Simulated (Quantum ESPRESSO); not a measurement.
# Bands by layer and vacuum level of monolayer T-CdCl2, part 3 of 3

Wanted: the bands by layer, the work function or ionisation potential, and valence spectra of monolayer T-CdCl2. Spin–orbit coupling is left out of the bands unless a step names it.

Quantum ESPRESSO 7.5; DFT, PBEsol, plane waves, ultrasoft GBRV pseudopotentials, scalar-relativistic.

So far, gap on the k-mesh (eV): step 2 (relaxation) 3.95.

### 5. Bands by layer

The bands are solved at chosen points on the fixed potential, and their plane-wave coefficients give each state's share by layer.

Contents of bands.in:

```
&control
  calculation = 'bands'
  prefix = 'pes'
  outdir = './tmp'
  pseudo_dir = './pp'
  verbosity = 'high'
/
&system
  ibrav = 0
  nat = 3
  ntyp = 2
  ecutwfc = 40.0
  ecutrho = 200.0
  occupations = 'smearing'
  nbnd = 21
  smearing = 'fd'
  degauss = 0.00147
/
&electrons
  conv_thr = 1.8e-08
  mixing_beta = 0.3
  electron_maxstep = 120
  mixing_mode = 'local-TF'
  diago_full_acc = .true.
/
ATOMIC_SPECIES
Cl 35.4500 cl_pbesol_v1.4.uspp.F.UPF
Cd 112.4140 cd_pbesol_v1.uspp.F.UPF
CELL_PARAMETERS angstrom
 3.850000200 0.000000000 0.000000000
 -1.925000100 3.334196430 0.000000000
 0.000000000 0.000000000 17.910000750
ATOMIC_POSITIONS crystal
Cl 0.333333330 0.666666670 0.578871400
Cd 0.666666670 0.333333330 0.500000000
Cl 0.000000000 0.000000000 0.421128600
K_POINTS crystal
48
 0.33333333 0.33333333 0.00000000 1
 0.31666667 0.31666667 0.00000000 1
 0.30000000 0.30000000 0.00000000 1
 0.28333333 0.28333333 0.00000000 1
 0.26666667 0.26666667 0.00000000 1
 0.25000000 0.25000000 0.00000000 1
 ! [... 40 more points ...]
 0.36666667 0.26666667 0.00000000 1
 0.35000000 0.30000000 0.00000000 1
```

Started as:

```
OMP_NUM_THREADS=1 mpirun -n 4 pw.x -nk 4 -in bands.in > bands.out
```

The program printed:

```text
[banner, memory and clock lines left out]
Program PWSCF v.7.5 starts

          URL

     Atomic positions and unit cell read from directory:
     ./tmp/pes.save/

     Message from routine setup:
     using ibrav=0 with symmetry is DISCOURAGED, use correct ibrav instead

     G-vector sticks info

     bravais-lattice index     =            0
     lattice parameter (alat)  =       7.2754  a.u.
     unit-cell volume          =    1551.4727 (a.u.)^3
     number of atoms/cell      =            3
     number of atomic types    =            2
     number of electrons       =        26.00
     number of Kohn-Sham states=           21
     kinetic-energy cutoff     =      40.0000  Ry
     charge density cutoff     =     200.0000  Ry
     Exchange-correlation= SLA  PW   PSX  PSC
                           (   1   4  10   8   0   0   0)

     celldm(1)=   7.275446  celldm(2)=   0.000000  celldm(3)=   0.000000
     celldm(4)=   0.000000  celldm(5)=   0.000000  celldm(6)=   0.000000

     crystal axes: (cart. coord. in units of alat)
               a(1) = (   1.000000   0.000000   0.000000 )
               a(2) = (  -0.500000   0.866025   0.000000 )
               a(3) = (   0.000000   0.000000   4.651948 )

     reciprocal axes: (cart. coord. in units 2 pi/alat)
               b(1) = (  1.000000  0.577351 -0.000000 )
               b(2) = (  0.000000  1.154701  0.000000 )
               b(3) = (  0.000000 -0.000000  0.214964 )

     PseudoPot. # 1 for Cl read from file:
     ./pp/cl_pbesol_v1.4.uspp.F.UPF
     Pseudo is Ultrasoft + core correction, Zval =  7.0
     Generated by new atomic code, or converted to UPF format
     Using radial grid of  909 points,  6 beta functions with:
                l(1) =   0
                l(2) =   0
                l(3) =   1
                l(4) =   1
                l(5) =   2
                l(6) =   2
     Q(r) pseudized with  8 coefficients,  rinner =    1.300   1.300   1.300
                                                       1.300   1.300

     PseudoPot. # 2 for Cd read from file:
     ./pp/cd_pbesol_v1.uspp.F.UPF
     Pseudo is Ultrasoft + core correction, Zval = 12.0
     Generated by new atomic code, or converted to UPF format
     Using radial grid of  889 points,  6 beta functions with:
[...]
l(4) =   1
                l(5) =   2
                l(6) =   2
     Q(r) pseudized with  6 coefficients,  rinner =    1.000   1.000   1.000
                                                       1.000   1.000

     atomic species   valence    mass     pseudopotential
     Cl                7.00    35.45000     Cl( 1.00)
     Cd               12.00   112.41400     Cd( 1.00)

     12 Sym. Ops., with inversion, found ( 6 have fractional translation)

                                    s                        frac. trans.

      isym =  1     identity

 cryst.   s( 1) = (     1          0          0      )
                  (     0          1          0      )
                  (     0          0          1      )

 cart.    s( 1) = (  1.0000000 -0.0000000  0.0000000 )
                  (  0.0000000  1.0000000  0.0000000 )
                  (  0.0000000  0.0000000  1.0000000 )

      isym =  2     180 deg rotation - cart. axis [1,0,0]

 cryst.   s( 2) = (     1          0          0      )    f =( -0.3333333 )
                  (    -1         -1          0      )       (  0.3333333 )
                  (     0          0         -1      )       (  0.0000000 )

 cart.    s( 2) = (  1.0000000 -0.0000000  0.0000000 )    f =( -0.5000000 )
                  (  0.0000000 -1.0000000  0.0000000 )       (  0.2886750 )
                  (  0.0000000  0.0000000 -1.0000000 )       (  0.0000000 )

      isym =  3     120 deg rotation - cryst. axis [0,0,1]

 cryst.   s( 3) = (     0          1          0      )
                  (    -1         -1          0      )
                  (     0          0          1      )

 cart.    s( 3) = ( -0.5000000 -0.8660258  0.0000000 )
[...]
3        Cl     tau(   3) = (  0.0000000  0.0000000  0.4211286  )

     number of k points=    48  Fermi-Dirac smearing, width (Ry)=  0.0015
                       cart. coord. in units 2pi/alat
        k(    1) = (   0.3333333   0.5773505   0.0000000), wk =   0.0416667
        k(    2) = (   0.3166667   0.5484830   0.0000000), wk =   0.0416667
        k(    3) = (   0.3000000   0.5196155   0.0000000), wk =   0.0416667
        k(    4) = (   0.2833333   0.4907480   0.0000000), wk =   0.0416667
        k(    5) = (   0.2666667   0.4618804   0.0000000), wk =   0.0416667
        k(    6) = (   0.2500000   0.4330129   0.0000000), wk =   0.0416667
[...]
cryst. coord.
[...]
k(   46) = (   0.3833333   0.2333333   0.0000000), wk =   0.0416667
        k(   47) = (   0.3666667   0.2666667   0.0000000), wk =   0.0416667
        k(   48) = (   0.3500000   0.3000000   0.0000000), wk =   0.0416667

     Dense  grid:    74277 G-vectors     FFT dimensions: (  36,  36, 160)

     Smooth grid:    53099 G-vectors     FFT dimensions: (  30,  30, 144)

     Dynamical RAM for                 wfc:       2.12 MB

     Dynamical RAM for     wfc (w. buffer):       2.12 MB

     Dynamical RAM for           str. fact:       2.27 MB

     Dynamical RAM for           local pot:       0.00 MB

     Dynamical RAM for          nlocal pot:       5.46 MB

     Dynamical RAM for                qrad:       2.27 MB

     Dynamical RAM for          rho,v,vnew:       8.15 MB

     Dynamical RAM for           G-vectors:       4.66 MB

     Dynamical RAM for          h,s,v(r/c):       0.08 MB

     Dynamical RAM for          <psi|beta>:       0.02 MB

     Dynamical RAM for                 psi:       4.25 MB

     Dynamical RAM for                hpsi:       4.25 MB

     Dynamical RAM for                spsi:       4.25 MB

     Dynamical RAM for      wfcinit/wfcrot:       4.26 MB

     Dynamical RAM for           addusdens:      54.12 MB

     Check: negative core charge=   -0.000001

     The potential is recalculated from file :
     ./tmp/pes.save/charge-density

     negative rho (up, down):  4.929E-02 0.000E+00
     Starting wfcs are   17 randomized atomic wfcs +    4 random wfcs

     Band Structure Calculation
     Davidson diagonalization with overlap

     Computing kpt #:     1  of    12 on this pool

     Computing kpt #:     2  of    12 on this pool

     Computing kpt #:     3  of    12 on this pool

     Computing kpt #:     4  of    12 on this pool

     Computing kpt #:     5  of    12 on this pool

     Computing kpt #:     6  of    12 on this pool

[...]
Computing kpt #:    10  of    12 on this pool

     Computing kpt #:    11  of    12 on this pool

     Computing kpt #:    12  of    12 on this pool

     ethr =  6.92E-11,  avg # of iterations = 59.0

     End of band structure calculation

          k = 0.3333 0.5774 0.0000 (  6621 PWs)   bands (ev):

   -17.4375 -17.4375 -10.5416 -10.5416 -10.3638 -10.3638 -10.3262  -7.7567
    -6.5222  -6.5222  -6.1850  -4.6940  -4.6940   0.9772   4.1694   4.1694
     5.1786   5.7144   6.0516   6.0516   6.9248

          k = 0.3167 0.5485 0.0000 (  6615 PWs)   bands (ev):

   -17.4437 -17.4337 -10.5608 -10.5292 -10.3662 -10.3641 -10.3202  -7.7546
    -6.5391  -6.5245  -6.1461  -4.7270  -4.6603   0.9700   4.1108   4.1969
     5.1844   5.6971   5.9880   6.0863   6.9088

          k = 0.3000 0.5196 0.0000 (  6623 PWs)   bands (ev):

   -17.4550 -17.4301 -10.5840 -10.5236 -10.3710 -10.3651 -10.3082  -7.7473
    -6.5842  -6.5073  -6.0570  -4.7594  -4.6271   0.9521   4.0513   4.1710
     5.1883   5.6399   5.9035   6.1073   6.8024

          k = 0.2833 0.4907 0.0000 (  6627 PWs)   bands (ev):

[...]
5.1743   5.5352   5.8136   6.1188   6.5881

          k = 0.2667 0.4619 0.0000 (  6611 PWs)   bands (ev):

[...]
5.1379   5.3887   5.7181   6.0729   6.3277

          k = 0.2500 0.4330 0.0000 (  6609 PWs)   bands (ev):

[...]
5.0778   5.2143   5.6169   5.9121   6.0710

[...]
k = 0.3833 0.4907 0.0000 (  6616 PWs)   bands (ev):

[...]
5.2401   5.5280   5.9560   5.9573   6.8399

          k = 0.3667 0.5196 0.0000 (  6626 PWs)   bands (ev):

[...]
-6.6463  -6.4563  -6.0607  -4.7440  -4.6346   0.9382   3.9139   4.3112
     5.2136   5.6326   5.9677   6.0238   6.9133

          k = 0.3500 0.5485 0.0000 (  6624 PWs)   bands (ev):

   -17.4414 -17.4357 -10.5604 -10.5308 -10.3719 -10.3565 -10.3204  -7.7550
    -6.5656  -6.4993  -6.1466  -4.7237  -4.6626   0.9682   4.0739   4.2339
     5.1881   5.6959   6.0042   6.0658   6.9274

     XML data file, pseudopotentials, collected wavefunctions

                                        0.00s GPU  (     760 calls)
```

Run time: 72 s. Hardware: 4 MPI ranks of Intel Xeon at 2.50GHz (Skylake/Cascade Lake), shared host; 4.8 min of CPU time.

A(k,E), total over k along the path and E. Zero: valence-band maximum.

Ten even steps from '0' (0.0 eV⁻¹) to '9' (5.2 eV⁻¹), each cell a mean:
```
332333310000000000121000013333
000000023100000132112223210000
000000000232123200000000000000
000000000000210000000000000000
000000000000000000000000000000
000000000000000000000000000000
000000000000000000000000000000
000000000000000000000000000000
000000000000000000000000000000
000000000000000000000000000000
001211001246764332222333321100
655556677666766654434322345456
000023324775556656531000000000
022212474000000033245666543320
964466300000000000320000023359
123210000112221100002321133331
000012333211011223331112210000
333220000000000000001223333333
000000000000000000000000000000
000000000000000000000000000000
000000000000000000000000000000
000000000000000000000001100000
```
Columns: k along the path (Å⁻¹) from 0 to 2.57; rows upwards: E (eV) from -5.65 to 5.41.

A(k,E), top over k along the path and E. Zero: valence-band maximum.

Ten even steps from '_' (0.00 eV⁻¹) to '@' (1.58 eV⁻¹), each cell a mean:
```
::::::::::::::..____________________......________..::::::::
______________..::..____________::::..__..::::::::..________
__________________..::::..::::::____________________________
________________________..__________________________________
____________________________________________________________
____________________________________________________________
____________________________________________________________
____________________________________________________________
____________________________________________________________
____________________________________________________________
____..::::..__..::--++##@@%%**==--------------==--::....____
**++**++**####%%@@%%####%%####%%**========--::::--==++++++**
________--====--++%%%%##****%%%%####**--..__________________
__::----..::==%%++..__________..----::++**####**++====--::__
@@**--==****--______________________--::__________::----++@@
..::----..__________....::......______..----::....--------..
________..::::--::::..______..::::----::......::::..________
----::....______________________________..::::::::::--------
____________________________________________________________
____________________________________________________________
____________________________________________________________
____________________________________________________________
```
Columns: k along the path (Å⁻¹) from 0 to 2.57; rows upwards: E (eV) from -5.65 to 5.41.

A(k,E), middle over k along the path and E. Zero: valence-band maximum.

Values in eV⁻¹, 12 rows by 16 columns, each cell a mean:
```
0.33 0.30 0.34 0.36 0.28 0.02 0.01 0.01 0.13 0.31 0.32 0.34 0.33 0.33 0.33 0.32
0.00 0.00 0.01 0.01 0.06 0.30 0.30 0.28 0.20 0.01 0.01 0.01 0.02 0.01 0.01 0.00
0.00 0.00 0.00 0.00 0.00 0.01 0.01 0.01 0.00 0.00 0.00 0.00 0.00 0.00 0.00 0.00
0.00 0.00 0.00 0.00 0.00 0.00 0.00 0.00 0.00 0.00 0.00 0.00 0.00 0.00 0.00 0.00
0.00 0.00 0.00 0.00 0.00 0.00 0.00 0.00 0.00 0.00 0.00 0.00 0.00 0.00 0.00 0.00
0.03 0.07 0.08 0.04 0.05 0.09 0.17 0.14 0.08 0.07 0.07 0.09 0.10 0.10 0.06 0.03
0.23 0.19 0.24 0.32 0.34 0.42 0.36 0.40 0.40 0.34 0.24 0.16 0.12 0.14 0.17 0.23
0.11 0.19 0.32 0.33 0.23 0.03 0.02 0.02 0.10 0.23 0.28 0.28 0.26 0.26 0.25 0.12
0.39 0.25 0.13 0.10 0.25 0.29 0.27 0.26 0.29 0.18 0.16 0.17 0.16 0.16 0.21 0.36
0.27 0.23 0.25 0.21 0.05 0.02 0.02 0.02 0.03 0.12 0.25 0.25 0.26 0.27 0.28 0.27
0.02 0.02 0.01 0.01 0.01 0.01 0.01 0.01 0.01 0.01 0.01 0.02 0.02 0.02 0.02 0.02
0.15 0.12 0.08 0.06 0.05 0.05 0.09 0.07 0.05 0.05 0.09 0.18 0.25 0.22 0.15 0.15
```
Columns: k along the path (Å⁻¹) from 0 to 2.57; rows upwards: E (eV) from -5.65 to 5.41.

Peaks of A(k,E) at the labelled points: for each region the eleven nearest the zero at most, each over 6 % of that point's highest, and the highest may be left out; weight and spread sum the levels within three half widths or 0.3 eV, so near peaks share levels. Peaks of the spectral function, the first 40 of 47 rows:

| point | weight on | E (eV) | A (1/eV) | weight near the peak | rms spread of levels (eV) |
| --- | --- | --- | --- | --- | --- |
| K | total | -3.33 | 6.362 | 1 | 0 |
| K | total | -2.09 | 12.88 | 2 | 0 |
| K | total | -1.75 | 6.613 | 1 | 0 |
| K | total | -0.27 | 12.53 | 2 | 0 |
| K | total | 5.41 | 6.358 | 1 | 0 |
| K | top | -3.33 | 1.558 | 0.245 | 0 |
| K | top | -2.09 | 3.672 | 0.569 | 0 |
| K | top | -1.75 | 2.33 | 0.356 | 0 |
| K | top | -0.27 | 3.889 | 0.621 | 0 |
| K | top | 5.41 | 1.434 | 0.226 | 0 |
| K | middle | -3.33 | 1.447 | 0.227 | 0 |
| K | middle | -2.09 | 2.508 | 0.393 | 0 |
| K | middle | -1.75 | 0.313 | 0.04 | 0 |
| K | middle | -0.27 | 1.558 | 0.249 | 0 |
| K | middle | 5.41 | 2.18 | 0.343 | 0 |
| Γ | total | -2.61 | 6.258 | 1 | 0 |
| Γ | total | -0.63 | 18.37 | 3 | 0.01 |
| Γ | total | -0.01 | 12.37 | 2 | 0 |
| Γ | total | 3.95 | 6.373 | 1 | 0 |
| Γ | top | -2.61 | 1.68 | 0.268 | 0 |
| Γ | top | -0.63 | 6.708 | 1.094 | 0.01 |
| Γ | top | -0.01 | 4.905 | 0.794 | 0 |
| Γ | top | 3.95 | 1.557 | 0.244 | 0 |
| Γ | middle | -2.61 | 1.875 | 0.3 | 0 |
| Γ | middle | -0.63 | 1.915 | 0.314 | 0.011 |
| Γ | middle | -0.01 | 1.056 | 0.17 | 0 |
| Γ | middle | 3.95 | 1.841 | 0.289 | 0 |
| M | total | -3.29 | 6.401 | 1 | 0 |
| M | total | -2.67 | 6.418 | 1 | 0 |
| M | total | -1.51 | 6.618 | 2 | 0.125 |
| M | total | -1.25 | 6.493 | 2 | 0.125 |
| M | total | -0.15 | 7.572 | 2 | 0.053 |
| M | total | -0.05 | 7.57 | 2 | 0.053 |
| M | total | 4.81 | 6.213 | 1 | 0 |
| M | top | -3.29 | 1.593 | 0.249 | 0 |
| M | top | -2.67 | 1.933 | 0.302 | 0 |
| M | top | -1.51 | 2.079 | 0.619 | 0.125 |
| M | top | -1.25 | 1.976 | 0.619 | 0.125 |
| M | top | -0.15 | 2.198 | 0.646 | 0.053 |
| M | top | -0.05 | 2.691 | 0.646 | 0.053 |

States with weight above 0.08 nearest the zero at K of the zone, within the window kept, -6.0 to 5.4 eV (levels that the program groups as degenerate share a row):

| E (eV) | weight, total | weight, top | weight, middle |
| --- | --- | --- | --- |
| -5.93 | 2.00 | 0.07 | 1.73 |
| -5.90 | 1.00 | 0.04 | 0.56 |
| -3.33 | 1.00 | 0.24 | 0.23 |
| -2.09 | 2.00 | 0.57 | 0.39 |
| -1.75 | 1.00 | 0.36 | 0.04 |
| -0.26 | 2.00 | 0.62 | 0.25 |
| 5.41 | 1.00 | 0.23 | 0.34 |

States with weight above 0.08 nearest the zero at Γ of the zone, within the window kept, -6.0 to 5.4 eV (levels that the program groups as degenerate share a row):

| E (eV) | weight, total | weight, top | weight, middle |
| --- | --- | --- | --- |
| -5.94 | 2.00 | 0.04 | 1.65 |
| -2.62 | 1.00 | 0.27 | 0.30 |
| -0.64 | 1.00 | 0.31 | 0.18 |
| -0.62 | 2.00 | 0.79 | 0.14 |
| 0.00 | 2.00 | 0.79 | 0.17 |
| 3.95 | 1.00 | 0.24 | 0.29 |

States with weight above 0.08 nearest the zero at M of the zone, within the window kept, -6.0 to 5.4 eV (levels that the program groups as degenerate share a row):

| E (eV) | weight, total | weight, top | weight, middle |
| --- | --- | --- | --- |
| -5.82 | 1.00 | 0.00 | 0.90 |
| -5.76 | 1.00 | 0.05 | 0.69 |
| -3.29 | 1.00 | 0.25 | 0.24 |
| -2.67 | 1.00 | 0.30 | 0.15 |
| -1.51 | 1.00 | 0.32 | 0.11 |
| -1.26 | 1.00 | 0.30 | 0.16 |
| -0.15 | 1.00 | 0.28 | 0.16 |
| -0.05 | 1.00 | 0.37 | 0.06 |
| 4.82 | 1.00 | 0.22 | 0.33 |

### 6. Results

| Item | Value |
| --- | --- |
| ionisation potential | 7.94 eV |
| electron affinity (Kohn–Sham) | 4.00 eV |

In words: The valence top of monolayer T-CdCl2 lies 7.94 eV below the vacuum and the lowest empty level 4.00 eV. The gap on the path is direct at Γ. The in-plane lattice is the parent's, not this functional's own, and band edges are sensitive to such strain. Spin–orbit coupling is left out, which matters for the heavy atoms here. The affinity uses the Kohn–Sham gap, which is too small, so the true affinity is lower and the true ionisation potential usually higher.

[Logs are printed without paths, hosts, clocks, repeated set-up lines and the standing remarks that a program may print on its own settings, such as how far it seeks lower states.]

[Hosts, paths, dates, database ids (printed as entryN), source tags and the programs' standing remarks are cut or masked in the printed files.]

[Maps of the electrostatic potential energy from the unnamed code leave out the sawtooth potential of an applied field or a dipole correction, so their vacuum need not be flat; work functions include it.]
